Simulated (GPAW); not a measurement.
Computed results, one entry a study.

```json
{"subject": "MgSe (F-43m): one start, several treatments of the self-energy", "lattice_ang": [[0.0, 2.9689, 2.9689], [2.9689, 0.0, 2.9689], [2.9689, 2.9689, -0.0]], "atoms": [["Mg", 0.0, 0.0, 0.0], ["Se", 0.25, 0.25, 0.25]], "method": "DFT, LDA, plane waves, PAW (and 3 further levels or steps)", "program": "GPAW 26.7.0", "settings_of_one_run": "cutoff 450 eV, GPAW PAW setups 1.2.1 data release, 4×4×4 k-mesh, nbands 479", "cost": "6 runs, 10 min in all on 4 MPI ranks of Arm Neoverse V2, shared host (the runs of this entry)", "notes": "The cell and positions are those that the Materials Project relaxed with its own functionals (PBE, PBE+U or r2SCAN), kept fixed. This is not the form that MgSe usually takes at ambient conditions. Limits: no spin-orbit coupling. Bands and cutoff are finite, so the gap is not at the basis limit. The miss can reach some tenths of an eV and take either sign; the mesh is an error of its own. The program warns of a poor linear fit in the extrapolation of some level, so the extrapolated values are rough. The 4×4×4 mesh is coarse for this cell, which bears on the long-range parts of exchange and screening.", "results": {"g0w0_godby_needs_plasmon_pole": "4.010 eV", "one_shot_hse06": "3.541 eV", "g0w0_extrapolated_in_the_cutoff": "4.098 eV", "one_shot_pbe0": "4.248 eV", "g0w0_full_frequency_hilbert_transform": "4.028 eV", "known_limits": "not at the basis limit; no spin-orbit coupling; coarse k mesh"}}
```

[Paths, hosts, dates, memory and timing lines, banners, echoed tables and standing remarks are left out of the program output.]

[Logs are printed without paths, hosts, clocks, repeated set-up lines and the standing remarks that a program may print on its own settings, such as how far it seeks lower states.]

[Runs of the session that timed out or met a known fault of the program may be left out.]

[Hosts, paths, dates, database ids (printed as entryN), source tags and the programs' standing remarks are cut or masked in the printed files.]
